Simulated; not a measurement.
# Cost against accuracy in the optics of BaSO (model structure), part 2 of 2

Aim: to see which settings the spectrum of BaSO (model structure) depends on, and what each costs. The structure is a model built here, which may or may not match a known phase. It was built so: 1 of the 2 O atoms of the cell replaced by S in the I4/mmm structure of BaO2.

DFT, PBE, plane-wave PAW, default files, scalar-relativistic, independent-particle optical response without local fields.

So far. Step 6 (Functional LDA): ε∞ goes from 4.82 to 5.12, the least direct gap goes from 1.27 to 1.05 eV, the onset goes from 1.38 to 1.14 eV and the main peak goes from 5.49 to 5.54 eV, at about the same cost. Step 7 (Functional PBEsol): ε∞ goes from 4.82 to 5.01, the least direct gap goes from 1.27 to 1.13 eV, the onset goes from 1.38 to 1.23 eV and the main peak goes from 5.49 to 5.57 eV, at about the same cost.

**8. Bands for a narrow window**

Against step 3, at the same geometry, the band count changes.

How many empty bands does the window need?

This step: DFT, PBE, plane-wave PAW, default files, scalar-relativistic, independent-particle optical response without local fields.

Contents of input.yaml:

```yaml
crystal:
  lattice:
    - [-2.2046649758, 2.2046649758, 3.7126281577]
    - [2.2046649758, -2.2046649758, 3.7126281577]
    - [2.2046649758, 2.2046649758, -3.7126281577]
  atoms:
    - { symbol: Ba, position: [0.033115724, 0.033115724, 0.0] }
    - { symbol: S, position: [0.5968449244, 0.5968449244, 0.0] }
    - { symbol: O, position: [0.3700393516, 0.3700393516, 0.0] }
kpoints:
  mp_grid: { grid: [7, 7, 7] }
scf:
  occupations: { method: fixed }
hamiltonian:
  xc: pbe
  pseudopotentials: { kind: paw }
output:
  optics:
    e_range: [0, 30]
    de: 0.05
    sigma: 0.1
    nscf_kmesh: { grid: [10, 10, 10] }
    bands: { spectra_wanted_up_to: 8 }
```

Command:

```console
dft run input.yaml --threads 2 --pin off --max-ram 5120MiB --backend cpu --events-out ev --progress --plain --runs-dir out
```

It took 56 s on 2 threads of Arm Neoverse V2, shared host; peak memory 0.87 GiB; 1.8 min of CPU time.

Numbers from this step:

| Quantity | Value |
| --- | --- |
| electronic dielectric constant ε∞, mean over x, y and z (by symmetry where fewer were run) | 4.824 |
| absorption onset, first axis (α over 10⁴ cm⁻¹, or the direct gap if that lies higher) | 1.381 eV |
| main peak of Im epsilon, first axis | 5.489 eV |
| photocurrent from vertical transitions in a film 500 nm thick on a perfect mirror (two passes), AM1.5G, no front reflection, all carriers collected | 31.50 mA/cm² |
| least direct gap on the mesh | 1.274 eV |
| bands summed | 24 |
| spectra valid up to | 8.401 eV |
| program's estimate of the k-sum error in Im epsilon | 0.93 % |
| electrons in the f-sum | 11.95 |

The runs together, line E ∥ x or y. Table of Im ε, E ∥ x or y by photon energy; read off at these points:

```
photon energy (eV)  base run  bands for a narrow window
              1.00         0                          0
              1.50     0.435                      0.436
              2.00     0.676                      0.676
              2.50      1.08                       1.08
              3.00      1.59                       1.59
              3.50      1.34                       1.34
              4.00     0.895                      0.895
              4.50      1.38                       1.39
              5.00      6.79                       6.79
              5.50      7.74                       7.75
              6.00      6.56                       6.56
              6.50      3.89                       3.89
              7.00      1.97                       1.97
              7.50      1.25                       1.25
              8.00      2.93                       2.93
              8.25      3.61                          -
              8.50      3.26                          -
              9.00      2.81                          -
              9.50      3.15                          -
             10.00      2.53                          -
             10.50      1.36                          -
             11.00      1.22                          -
             11.50      1.09                          -
             12.00      1.22                          -
             12.50      1.48                          -
             13.00      1.05                          -
             13.50     0.834                          -
             14.00      1.10                          -
             14.50      1.76                          -
             15.00      2.17                          -
             15.50      2.04                          -
             16.00      1.71                          -
             16.50      2.77                          -
             16.75      3.00                          -
             17.00      2.52                          -
             17.50      3.21                          -
             18.00      3.44                          -
             18.50      1.89                          -
             19.00      1.73                          -
             19.50      1.29                          -
             20.00     0.761                          -
             20.50     0.855                          -
             21.00     0.804                          -
             21.50     0.507                          -
             22.00     0.503                          -
             22.50     0.396                          -
             23.00     0.480                          -
             23.50     0.409                          -
             24.00     0.308                          -
             24.50     0.238                          -
             25.00     0.281                          -
             25.50     0.193                          -
             26.00     0.186                          -
             26.50     0.192                          -
             27.00     0.166                          -
             27.50     0.165                          -
             28.00     0.150                          -
             28.50     0.156                          -
             29.00     0.172                          -
             29.50     0.187                          -
             30.00     0.178                          -
```

ε∞ stays at 4.82, the least direct gap stays at 1.27 eV, the onset stays at 1.38 eV and the main peak stays at 5.49 eV, in 69 % of the base run's time. ε∞ holds because the program estimates the missing bands; the summed bands alone give 4.46 against 4.81.

**9. Runs side by side**

Missteps, static runs and runs along another axis are left out of this table.

Times are for 2 threads of Arm Neoverse V2, shared host. Results by setting:

```
no.                        run  electronic dielectric constant ε∞, mean over x, y and z (by symmetry where fewer were run)  least direct gap on the mesh (eV)  absorption onset, first axis (α over 10⁴ cm⁻¹, or the direct gap if that lies higher) (eV)  main peak of Im epsilon, first axis (eV)     time  memory (GiB)
  1                   spectrum                                                                                       4.823                              1.274                                                                                       1.381                                     5.490     81 s           1.5
  2          functional r2SCAN                                                                                       4.339                              1.564                                                                                       1.669                                     5.958  2.3 min           1.8
  3             functional LDA                                                                                       5.119                              1.046                                                                                       1.142                                     5.536     77 s           1.5
  4          functional PBEsol                                                                                       5.008                              1.130                                                                                       1.230                                     5.574     79 s           1.5
  5  bands for a narrow window                                                                                       4.824                              1.274                                                                                       1.381                                     5.489     56 s          0.87
```

**10. Outcome**

| Quantity | Value |
| --- | --- |
| electronic dielectric constant ε∞, mean over x, y and z (by symmetry where fewer were run) (independent particles) | 4.82 |
| absorption onset, first axis (α over 10⁴ cm⁻¹, or the direct gap if that lies higher) | 1.38 eV |
| main peak of Im epsilon, first axis | 5.49 eV |
| centre of weight of the strongest loss peak in the window, first axis | 23.7 eV |
| photocurrent from vertical transitions in a film 500 nm thick on a perfect mirror (two passes), AM1.5G, no front reflection, all carriers collected | 31.5 mA/cm² |

**Reading.** ε∞ moves most in “functional r2SCAN” (-10 %), “functional LDA” (+6 %) and “functional PBEsol” (+4 %). It changes by under 1 % in “bands for a narrow window”. The absorption coefficient passes 10⁴ cm⁻¹ at 1.38 eV, in the infrared, so it absorbs across the visible. Across the runs of step 9 the electronic dielectric constant ε∞, mean over x, y and z (by symmetry where fewer were run) runs from 4.34 (functional r2SCAN) to 5.12 (functional LDA), while the wall time spans a factor of 2.4. Excitons and phonon-assisted transitions are missing, and so are local fields; PBE gaps are as a rule too small, which pulls the onset down and ε∞ up. In the base run ε includes the program's bounded estimate of what the bands above those summed add. Spin-orbit coupling is left out although heavy atoms are present. The cell grew by 10 % in the relaxation, which can come from the guessed start or, where layers or molecules are weakly bound, from the missing dispersion term; a larger cell lowers ε. Besides steps told in other documents, this task had 1 step that ran out of time; those not told in a step above aren't shown.

[Logs are printed without paths, hosts, clocks, repeated set-up lines and the standing remarks that a program may print on its own settings, such as how far it seeks lower states.]

[Hosts, paths, dates, database ids (printed as entryN), source tags and the programs' standing remarks are cut or masked in the printed files.]
